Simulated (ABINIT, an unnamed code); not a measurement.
An input for ABINIT 10.8.3 (NaHO (P2_1/m)):

```
acell 3*1.0 Angstrom
rprim 
  3.377892849400 0.000000000000 0.000000000000
  0.000000000000 3.372063600000 0.000000000000
  -1.555168605400 0.000000000000 5.386956247000
ntypat 3
znucl 11 1 8
natom 6
typat 1 1 2 2 3 3
xred 
  0.667027160000 0.250000000000 0.818371550000
  0.332972840000 0.750000000000 0.181628450000
  0.959471820000 0.250000000000 0.419055050000
  0.040528180000 0.750000000000 0.580944950000
  0.146226840000 0.750000000000 0.759474810000
  0.853773160000 0.250000000000 0.240525190000
pp_dirpath "pseudos"
pseudos "Na.upf, H.upf, O.upf"
ecut 38
ngkpt 2 2 2
nshiftk 1
shiftk 0 0 0
kptopt 1
chksymbreak 0
istwfk *1
occopt 1
irdwfk 1
optdriver 3
nband 90
ecuteps 5.2
inclvkb 2
awtr 1
symchi 1
indata_prefix "in"
outdata_prefix "out"
tmpdata_prefix "tmp"
```

```sh
OMP_NUM_THREADS=1 mpirun -n 4 abinit run.abi > log
```

**Question.** Estimate wall time and host memory on 4 MPI ranks of Arm Neoverse V1, shared host.

It took 19 s; on shared hardware allow 9.5 s to 38 s. Peak host memory was 1.1 GiB.

[Paths, hosts, dates, memory and timing lines, banners, echoed tables and standing remarks are left out of the program output.]

[Logs are printed without paths, hosts, clocks, repeated set-up lines and the standing remarks that a program may print on its own settings, such as how far it seeks lower states.]

[Runs of the session that timed out or met a known fault of the program may be left out.]

[Hosts, paths, dates, database ids (printed as entryN), source tags and the programs' standing remarks are cut or masked in the printed files.]

[G0W0 gaps are taken among the corrected bands and points alone; a level outside them can change the order at an edge.]

[Where the unnamed code stands beside ABINIT at settings called matched, ABINIT's density can come from a denser mesh and the files from another edition; pairs whose starting gaps differed by over 0.03 eV were left out, so agreement reads better than it is.]
